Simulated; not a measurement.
# Mg_i (void) (0) in a 126-atom cell of Si3N4 (P6_3/m), part 2 of 2

One charge state (0) of a interstitial in Si3N4 (P6_3/m), run in a cell of 126 host atoms with 1 Mg put in.

Plane-wave PAW DFT, PBEsol; relaxation and single points of a defect supercell.

So far: The starting structure; Relaxation, PBEsol.

## 3. Single point

Level of this step: plane-wave PAW DFT, PBEsol; single point of a neutral defect supercell on the structure relaxed with PBEsol; PAW set soft_1.

The relaxed structure is kept and the sampling changed to a 2×2×2 shifted mesh. This run also reports how far each state near the gap is spread.

The sampling is now a 2×2×2 shifted mesh.

File q0.point/input.yaml:

```yaml
crystal:
  checkpoint: "../q0.relax.run"
  host: checkpoint
basis:
  ecutwfc: 420
  xc_grid: 2
hamiltonian:
  xc: pbesol
  pseudopotentials: { kind: paw, paw: { folder: soft_1 }, xc_functional: pbe }
kpoints:
  mp_grid: { grid: [2, 2, 2], shift: [0.5, 0.5, 0.5] }
scf:
  occupations: { method: fermi_dirac, width: 0.01 }
  max_iter: 80
output:
  forces: true
  eigenvalues: true
  charged_corrections:
    epsilon: [4.29, 4.29, 4.37]
    static_epsilon: [8.29, 8.29, 8.25]
    defect_position: [0.0, 1.0, 0.666667]
  eigenstates: { localisation: true }
  populations: true
  band_densities: [{ bands: [v1, v1] }, { bands: [c1, c1] }]
  write_density: true
  write_potential: true
  volumetric_format: npy
checkpoint:
  read: "../q0.relax.run"
  write: "../q0.point.run"
  compress: false
  write_wavefunctions: false
  write_every: 100000
```

Run with:

```bash
dft run input.yaml --threads 4 --pin off --max-ram 15073MiB --backend cpu --events-out ev --progress --plain --runs-dir out
```

Numbers of over 12 decimals in the logs are rounded to 6 here.

The program printed:

```text
[...]
crystal.checkpoint: the structure is that of <dir>, a `relax` run, at its step 6: its result, under pbesol at a charge of 0 e; 127 atoms read, 0 with a starting moment; crystal.structure_sha256 for this input is
[...]
Crystal: 127 atoms, lattice volume = 1318.628 Å³
Basis set: ecut = 420 eV, 25805 PW (Γ), exchange–correlation on 180×180×120 points (8 copies of the dense FFT grid, shifted against one another)
Bands: 420, of which v1, the nominal top of the filled ones, is band 293 counted from 1 (292 counted from 0)
Symmetry: 1 space group operations
[...]
k-points: 4 of 8 (time reversal used)
[...]
Stability of the state it starts from, as read at its close in the unpolarized treatment: not read negative (Ritz values of 1 − χ₀K, real part plus size of imaginary part, from 1.1 to 2.7, by its mixing steps under no symmetry)
[...]
iter 1 solved again at ethr=5.82e-7 eV; its pass at ethr=3.10e-3 eV (dr2=3.41e-3 eV) is discarded
[...]
SCF iter   5: F=-62871.786376 eV  HF=-62871.786375 eV  |F-HF|=4.57e-8  |Δ(HF+E_count)|=   3.69e-7  Δρ=1.35e-6  dr2=4.56e-8  ethr=1.71e-11  ⟨swp⟩=16.2  Hψ=12513  notcnv=0
SCF 1 converged in 5 iterations: F = -62871.786376 eV  dr2 = 4.56e-8
[...]
SCF converged after 5 iterations
Free energy (F): -62871.786376 eV
[...]
Internal energy: -62871.786376 eV  (E = F + TS)
E sigma→0 (E₀):  -62871.786376 eV
Fermi energy:    12.234082 eV
[...]
--- Forces (eV/Å), atoms counted from 1 ---
  atom   1  Si    -0.00058041     0.00458964    -0.00289032
  atom   2  Si     0.00334188     0.00113287     0.00228505
  [... 40 atoms left out ...]
  atom  43  Si     0.00271386     0.00623693    -0.00074393
  [... 25 atoms left out ...]
  atom  69  N     -0.01940467     0.00340078     0.00208303
  [... 6 atoms left out ...]
  atom  76  N     -0.00900511     0.00022538     0.01060334
  [... 7 atoms left out ...]
  atom  84  N      0.00132041    -0.01028712    -0.00017059
  [... 3 atoms left out ...]
  atom  88  Si     0.00685995     0.00261265    -0.00063912
  [... 4 atoms left out ...]
  atom  93  Si     0.00609668    -0.00053676     0.00853587
  [... 18 atoms left out ...]
  atom 112  N     -0.00181394     0.00964444    -0.00018240
  [... 4 atoms left out ...]
  atom 117  N      0.00944598    -0.00090509    -0.01406818
  [... 3 atoms left out ...]
  atom 121  N      0.01840223    -0.00298644    -0.00601312
  [... 5 atoms left out ...]
  atom 127  Mg     0.00105041     0.00029692     0.00185782
  max |Σ_I F_I| component: 1.79e-5 eV/Å
--- Band table (eV) ---
[...]
[... further k-points left out ...]
--- Löwdin populations: 127 sites ---
  site symbol       q [e]
     0     Si      2.6479
     1     Si      2.6441
  [... 40 atoms left out ...]
    42     Si      2.7228
  [... 25 atoms left out ...]
    68      N      5.9092
  [... 6 atoms left out ...]
    75      N      5.9088
  [... 7 atoms left out ...]
    83      N      5.9096
  [... 3 atoms left out ...]
    87     Si      2.7138
  [... 4 atoms left out ...]
    92     Si      2.7136
  [... 18 atoms left out ...]
   111      N      5.9060
  [... 4 atoms left out ...]
   116      N      5.9064
  [... 3 atoms left out ...]
   120      N      5.9058
  [... 5 atoms left out ...]
   126     Mg      9.3928
  spilling = 0.014042 (of n_electrons = 586.000000)
--- Band densities, each state counted as filled ---
  window                                       electrons  max residual (eV)  cut levels
  bands: [v1, v1]                               2.000000             1.1e-9           0
  bands: [c1, c1]                               2.000000             1.8e-4           0
```

Elapsed: 3.9 min, on 4 threads of Arm Neoverse V1, shared host; peak memory 9 GiB.

The column dr2 measures how far the density is from self-consistency, as an energy; F and HF (Harris–Foulkes) agree once it is small.

Under PBEsol at a 2×2×2 shifted mesh the largest force component on this structure is 0.02 eV/Å.

From eigenstates.tsv, first k-point; energies on the run's zero. The participation number counts the atoms that a state is spread over, of 127; bands count from 0.

| spin | band | energy (eV) | occupation | participation | largest share on | share |
| --- | --- | --- | --- | --- | --- | --- |
| both | 287 | 7.749 | 2.00 | 58.0 | N40 | 0.03 |
| both | 288 | 7.897 | 2.00 | 31.4 | N105 | 0.06 |
| both | 289 | 7.899 | 2.00 | 31.3 | N23 | 0.07 |
| both | 290 | 7.963 | 2.00 | 79.3 | N68 | 0.02 |
| both | 291 | 8.022 | 2.00 | 58.4 | N62 | 0.03 |
| both | 292 | 11.746 | 2.00 | 5.9 | Mg127 | 0.39 |
| both | 293 | 12.728 | 0.00 | 59.2 | Mg127 | 0.10 |
| both | 294 | 12.755 | 0.00 | 91.2 | Si43 | 0.03 |
| both | 295 | 12.793 | 0.00 | 97.3 | Si93 | 0.03 |
| both | 296 | 12.968 | 0.00 | 89.2 | Mg127 | 0.04 |
| both | 297 | 13.063 | 0.00 | 79.0 | Si52 | 0.04 |

Under PBEsol at the first k-point of a 2×2×2 shifted mesh, the highest filled state is spread over 6 of 127 atoms, and the lowest empty one, 0.98 eV above it, is spread over 59 of 127 atoms.

Valence electrons by atom (Löwdin), nearest atoms first, with the excess over far atoms of the same element, which can also hold differences between inequivalent host sites (the log counts sites from 0):

| atom | distance from the centre (Å) | electrons | excess |
| --- | --- | --- | --- |
| Mg127 | 0.12 | 9.393 | - |
| N117 | 2.62 | 5.906 | 0.003 |
| N112 | 2.62 | 5.906 | 0.002 |
| N121 | 2.62 | 5.906 | 0.002 |
| N69 | 2.63 | 5.909 | 0.006 |
| N84 | 2.63 | 5.910 | 0.006 |
| N76 | 2.63 | 5.909 | 0.005 |
| Si93 | 2.83 | 2.714 | 0.070 |

Smooth density of the highest filled band in the ac plane at fractional y = 0.000, through the centre, with atoms of Si and N and Mg within 0.45 Å of it.

Values in units of 1e-2 Å⁻³, 13 rows by 16 columns, each cell a mean:
```
0.6 0.2 0.1 0.1 0.0 0.0 0.0 0.0 0.0 0.0 0.0 0.1 0.0 0.0 0.1 0.5
2.3 0.8 0.1 0.1 0.0 0.0 0.0 0.0 0.0 0.0 0.1 0.1 0.1 0.1 0.4 2.0
6.6 2.8 0.2 0.1 0.0 0.0 0.0 0.0 0.0 0.0 0.0 0.0 0.2 0.3 1.3 5.7
6.2 4.6 0.4 0.2 0.1 0.1 0.0 0.0 0.0 0.0 0.0 0.0 0.3 0.3 2.5 6.0
5.9 4.1 0.3 0.4 0.1 0.0 0.0 0.0 0.0 0.0 0.0 0.1 0.3 0.2 3.4 5.2
6.9 3.5 0.2 0.3 0.0 0.0 0.0 0.0 0.0 0.0 0.0 0.0 0.1 0.2 3.1 6.9
5.2 1.8 0.2 0.3 0.1 0.1 0.0 0.0 0.0 0.0 0.0 0.0 0.2 0.1 1.2 4.7
1.6 0.5 0.0 0.1 0.1 0.1 0.0 0.0 0.0 0.0 0.0 0.0 0.1 0.2 0.3 1.4
0.4 0.1 0.0 0.0 0.0 0.0 0.0 0.0 0.0 0.0 0.0 0.0 0.0 0.1 0.0 0.3
0.1 0.0 0.0 0.0 0.0 0.0 0.0 0.0 0.0 0.0 0.0 0.0 0.0 0.0 0.0 0.1
0.0 0.0 0.0 0.0 0.0 0.0 0.0 0.0 0.0 0.0 0.0 0.0 0.0 0.0 0.0 0.0
0.0 0.0 0.0 0.0 0.0 0.0 0.0 0.0 0.0 0.0 0.0 0.0 0.0 0.0 0.0 0.0
0.1 0.0 0.0 0.0 0.0 0.0 0.0 0.0 0.0 0.0 0.0 0.0 0.0 0.0 0.0 0.1
```
Columns run along a (13.2 Å), rows up along c (8.7 Å). Atoms in or near the plane, at fractional coordinates: Si at (0.21, 0.08), Si at (0.79, 0.25), N at (0.67, 0.25), N at (0.33, 0.08), Si at (0.21, 0.42), Si at (0.78, 0.58), N at (0.66, 0.58), N at (0.33, 0.42), Si at (0.22, 0.75), Si at (0.79, 0.92), N at (0.67, 0.92), N at (0.34, 0.75), Mg at (0.00, 0.65).

Smooth density of the lowest empty band in the ac plane at fractional y = 0.000, through the centre, with atoms of Si and N and Mg within 0.45 Å of it.

Ten even steps from '0' (-0.17 × 1e-2 Å⁻³) to '9' (1.35 × 1e-2 Å⁻³), each cell a mean:
```
2111113443211111111111111112333321112
3221112343211111111111111211122322222
4432112343211111111111111211333322334
7654333454211111111111111112454322456
8876665343111111111111111112443223578
8877896321122111111111111112332113578
1455797432112111111111111112332112343
0323455443211111111111111112444432222
0322222343211111111111111112345764323
1343211233211111111111112211225997543
7764212343211111111111111111234887777
8764223454211111111111111112454445678
6543234443111111111111111113443222456
4432233221122111111111111112442111234
2222233322111111111111111112443211222
2111123443211111111111111112454211112
1111112343211111111111111112343321111
1111111233211111111111111211122322111
1111112343211111111111111211223331111
1111123443211111111111111112344321111
1111233332111111111111111112343211111
1111233221112111111111111112332111111
1111233332111111111111111112332111111
1111123453211111111111111112443211111
```
Columns run along a (13.2 Å), rows up along c (8.7 Å). Atoms in or near the plane, at fractional coordinates: Si at (0.21, 0.08), Si at (0.79, 0.25), N at (0.67, 0.25), N at (0.33, 0.08), Si at (0.21, 0.42), Si at (0.78, 0.58), N at (0.66, 0.58), N at (0.33, 0.42), Si at (0.22, 0.75), Si at (0.79, 0.92), N at (0.67, 0.92), N at (0.34, 0.75), Mg at (0.00, 0.65).

Valence density in the ac plane at fractional y = 0.000, through the centre, with atoms of Si and N and Mg within 0.45 Å of it. It is the smooth field of the valence electrons, not physical close to the nuclei.

Values in e/Å³, 13 rows by 16 columns, each cell a mean:
```
 0  0  0  0  0  0  0  0  0  0  3  2  0  0  0  0
 0  0  0  0  0  0  0  0  0  0  2  1  0  0  0  0
 0  0  0  0  1  2  1  0  0  0  0  0  0  0  0  0
 3  0  0  0  1  3  1  0  0  0  0  0  0  0  0  2
12  0  0  0  0  1  0  0  0  0  2  1  0  0  0  6
 1  0  0  0  0  0  0  0  0  0  3  2  0  0  0  0
 0  0  0  0  1  1  0  0  0  0  1  0  0  0  0  0
 0  0  0  0  1  3  1  0  0  0  0  0  0  0  0  0
 0  0  0  0  0  1  0  0  0  0  1  1  0  0  0  0
 0  0  0  0  0  0  0  0  0  0  3  2  0  0  0  0
 0  0  0  0  0  1  0  0  0  0  1  1  0  0  0  0
 0  0  0  0  1  3  1  0  0  0  0  0  0  0  0  0
 0  0  0  0  1  2  1  0  0  0  0  0  0  0  0  0
```
Columns run along a (13.2 Å), rows up along c (8.7 Å). Atoms in or near the plane, at fractional coordinates: Si at (0.21, 0.08), Si at (0.79, 0.25), N at (0.67, 0.25), N at (0.33, 0.08), Si at (0.21, 0.42), Si at (0.78, 0.58), N at (0.66, 0.58), N at (0.33, 0.42), Si at (0.22, 0.75), Si at (0.79, 0.92), N at (0.67, 0.92), N at (0.34, 0.75), Mg at (0.00, 0.65).

## 4. Results

```json
{
 "charge": "0",
 "total moment": "none, the run has no spin polarisation",
 "energy gained in the first finished relaxation of this state as set up": "5.15 eV, from the start as set up",
 "largest displacement from the places given at the start": "0.12 Å",
 "neighbours of Mg127": "N 2.60, N 2.60, N 2.61, N 2.65, N 2.66, N 2.66 Å",
 "highest filled state at the first k-point": "spread over 6 of 127 atoms",
 "lowest empty state at the first k-point": "0.98 eV above it, spread over 59 of 127 atoms"
}
```

In words: At charge 0 the cell relaxes by 5.15 eV from its start (a figure that depends in part on that start) in its first finished relaxation; after the last one (PBEsol) atoms stand up to 0.12 Å from the places given at the start; at the first k-point the highest filled state is spread over 6 of 127 atoms and the lowest empty one lies 0.98 eV above it. place-levels (PBEsol) holds charge 0 at 0 μB (lowest) and 2 μB (0.54 eV over the lowest), and puts (+1/0) at 3.58 eV above the valence top, with a gap of 4.19 eV. The energy fell by 5.145 eV from the randomly displaced start; against the sites as typed, N76 ends farthest off, by 0.12 Å, once the mean shift is taken out. Limits: the images are only 8.7 Å apart; PBEsol makes the gap too small and tends to spread out bound carriers.

[Logs are printed without paths, hosts, clocks, repeated set-up lines and the standing remarks that a program may print on its own settings, such as how far it seeks lower states.]

[Hosts, paths, dates, database ids (printed as entryN), source tags and the programs' standing remarks are cut or masked in the printed files.]

[A defect's name tells the site on which it was built; relaxed atoms can leave that site.]

[For some hosts the program warned that the k-mesh of the response run may be too coarse for force constants and the static dielectric constant; such warnings are not shown here.]
